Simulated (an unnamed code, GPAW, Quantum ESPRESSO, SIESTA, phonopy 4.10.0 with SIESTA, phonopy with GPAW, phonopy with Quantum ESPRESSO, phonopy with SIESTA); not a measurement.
# Lithium (Im-3m): phonons from several programs, part 2 of 2

Wanted: supercells of Lithium (Im-3m) of one size, with several sources of forces.

Quantum ESPRESSO 7.5; DFT PBE, scalar-relativistic, plane waves, PseudoDojo norm-conserving pseudopotentials (first level; the others are named where they enter).

So far, highest frequency (cm⁻¹): step 5 (force constants by phonopy, Quantum ESPRESSO PBE (own cell)) 338; step 7 (force constants by phonopy, GPAW PBE dzp) 349.

**10. Force constants by phonopy, SIESTA PBE DZP**

The input, phonons.py:

```python
import numpy as np
import phonopy

ph = phonopy.load('phonopy_disp.yaml', produce_fc=False, is_nac=False)
f = np.load('forces.npy')
ph.forces = f - f.mean(axis=1, keepdims=True)
ph.produce_force_constants()
ph.symmetrize_force_constants()
ph.run_mesh([3, 3, 3], is_gamma_center=True)
for q, w, x in zip(ph.mesh.qpoints, ph.mesh.weights, ph.mesh.frequencies):
    print('q', np.round(q, 4), 'weight', w, 'THz', np.round(x, 3))
ph.run_mesh([15, 15, 15], is_gamma_center=True)
ph.run_thermal_properties(temperatures=[100, 300], cutoff_frequency=0.05)
for t, F, S, C in zip(*ph.thermal_properties.thermal_properties):
    print(f'T {t:.0f} K  F {F:.3f} kJ/mol  S {S:.3f} J/K/mol  Cv {C:.3f} J/K/mol')
```

Command:

```bash
> python phonons.py
```

Numbers from this step:

- share of modes beyond 3i cm⁻¹ on the dense interpolated mesh: 0.0039
- lowest frequency on the path: -34.28 cm⁻¹
- lowest mode on the q mesh (acoustic ones at the zone centre apart): 53.34 cm⁻¹

Frequencies (cm⁻¹) at each irreducible wavevector; negative means imaginary. Frequencies by wavevector:

```
       q (fractions)  star  mode 1  mode 2  mode 3
               0 0 0     1       0       0       0
          0.3333 0 0    12   53.34   172.5   297.6
    -0.3333 0.3333 0     8   146.2   307.9   307.9
0.3333 0.3333 0.3333     6     275   295.3   295.3
```

Phonopy, no LO-TO term. Phonon branches along the path, in cm⁻¹:

```
    point  branch 1  branch 2  branch 3
        Γ         0         0         0
  halfway       204       239       239
        H       344       344       344
  halfway       231       286       344
        N        90       186       358
  halfway       -15       150       233
        Γ         0         0         0
  halfway       134       134       271
        P       270       270       270
  halfway       174       320       320
        H       344       344       344
jump to P       270       270       270
  halfway       168       232       336
        N        90       186       358
```

The thermal lines of the log leave the imaginary modes out and are not taken as results.

The highest mode goes from 338 cm⁻¹ in the first level to 358 cm⁻¹ in the same cell. Between the solved points the interpolation dips to 34i cm⁻¹, which a larger supercell would have to confirm.

**11. The two compared: Quantum ESPRESSO PBE PseudoDojo 66 (own cell) and SIESTA PBE DZP**

Modes are paired by rank here, not by symmetry.

Numbers from this step:

```yaml
root_mean_square_difference: 12.06 cm⁻¹
largest_difference: 16.55 cm⁻¹
root_mean_square_difference_on_the_path: 11.7 cm⁻¹
largest_difference_on_the_path: 19.1 cm⁻¹
```

Mode numbers are those of the first run; the acoustic modes at Γ are left out. Frequencies side by side, by row:

```
q (reciprocal lattice)  mode  Quantum ESPRESSO PBE PseudoDojo 66 (own cell) (cm⁻¹)  SIESTA PBE DZP (cm⁻¹)
            0.3333 0 0     1                                                 46.88                  53.34
            0.3333 0 0     2                                                 165.2                  172.5
            0.3333 0 0     3                                                   282                  297.6
      -0.3333 0.3333 0     1                                                 143.6                  146.2
      -0.3333 0.3333 0     2                                                 291.4                  307.9
      -0.3333 0.3333 0     3                                                 291.4                  307.9
  0.3333 0.3333 0.3333     1                                                 260.5                    275
  0.3333 0.3333 0.3333     2                                                 285.2                  295.3
  0.3333 0.3333 0.3333     3                                                 285.2                  295.3
```

Lines: Quantum ESPRESSO PBE PseudoDojo 66 (own cell). Phonon branches along the path, in cm⁻¹:

```
  point  branch 1  branch 2  branch 3
      Γ         0         0         0
halfway       189       232       232
      H       331       331       331
halfway       224       275       328
      N        88       176       338
halfway       -31       144       221
      Γ         0         0         0
halfway       125       125       258
      P       255       255       255
halfway       173       304       304
      H       331       331       331
      P       255       255       255
halfway       159       219       318
      N        88       176       338
```

The same for SIESTA PBE DZP:

```
point  branch 1  branch 2  branch 3
    Γ         0         0         0
    H       344       344       344
    N        90       186       358
    Γ         0         0         0
    P       270       270       270
    H       344       344       344
    P       270       270       270
    N        90       186       358
```

Differences on the mesh leave out the acoustic modes at Γ and count each listed wavevector once.

The largest difference on the solved modes is 16.6 cm⁻¹, 4.9 % of the first level's highest frequency, between 291 and 308 cm⁻¹ as paired by rank.

**12. All levels side by side**

Results are set side by side.

No LO-TO term in any row. Ladder, by row:

```
                                        level  volume (Å³/atom)  highest (cm⁻¹)  mean of the real modes (cm⁻¹)  deepest imaginary point, path included (cm⁻¹; 0: none)  zero-point energy (eV/cell)  supercell
Quantum ESPRESSO PBE PseudoDojo 66 (own cell)             20.29           338.4                          214.5                                                   -40.9                            –      3x3x3
                                 GPAW PBE dzp             20.29           348.6                          228.3                                                     -20                            –      3x3x3
                               SIESTA PBE DZP             20.29           357.5                          223.9                                                   -34.3                            –      3x3x3
```

The highest mode spans 338.4 to 357.5 cm⁻¹ over the rows.

**13. Outcome**

| Property | Result |
| --- | --- |
| space group after relaxation | Im-3m |
| lowest mode on the q mesh (acoustic ones at the zone centre apart) (first level) | 46.9 cm⁻¹ |
| highest frequency, Quantum ESPRESSO PBE PseudoDojo 66 (own cell) | 338.4 cm⁻¹ |
| highest frequency, GPAW PBE dzp | 348.6 cm⁻¹ |
| highest frequency, SIESTA PBE DZP | 357.5 cm⁻¹ |

What this shows: In the first level's cell, SIESTA PBE DZP misses Quantum ESPRESSO PBE PseudoDojo 66 by 3.6 %, and GPAW PBE dzp, the farthest, misses it by 5.2 % of its highest frequency (root mean square). With Quantum ESPRESSO PBE, Lithium is stable on the wavevectors solved, and its spectrum reaches 338 cm⁻¹. GPAW PBE dzp and SIESTA PBE DZP stand 3.6 % apart by the same measure. Where modes are paired by rank, a crossing of modes can hide larger changes than these shares show. These are harmonic frequencies at zero temperature: anharmonic shifts and linewidths and thermal expansion are left out. In a metal the frequencies hang on the k mesh and the smearing, most of all near Kohn anomalies. The q mesh stands for a supercell only 8.9 Å across, so branches between the solved wavevectors are rough. The electrons are smeared by 0.1 eV in the forces, which acts like an electron temperature; in a metal or semimetal, modes can move by several per cent with it and with the k mesh.

Simulated data, not a measurement (program: phonopy 4.10.0 with SIESTA).

Wall times in the study that this comes from, which may hold more runs than are used here (PBE, Li), on shared hosts:

| program | run | atoms | k-mesh | cutoff | basis | supercell | hardware | wall time |
| --- | --- | --- | --- | --- | --- | --- | --- | --- |
| unnamed code | SCF | 1 | 8×8×8 | 420 eV | – | – | 4 threads of Arm Neoverse V1 | 0.24 s |

[Host names and launcher messages were left out of these logs when they were recorded.]

[Logs are printed without paths, hosts, clocks, repeated set-up lines and the standing remarks that a program may print on its own settings, such as how far it seeks lower states.]

[Hosts, paths, dates, database ids (printed as entryN), source tags and the programs' standing remarks are cut or masked in the printed files.]
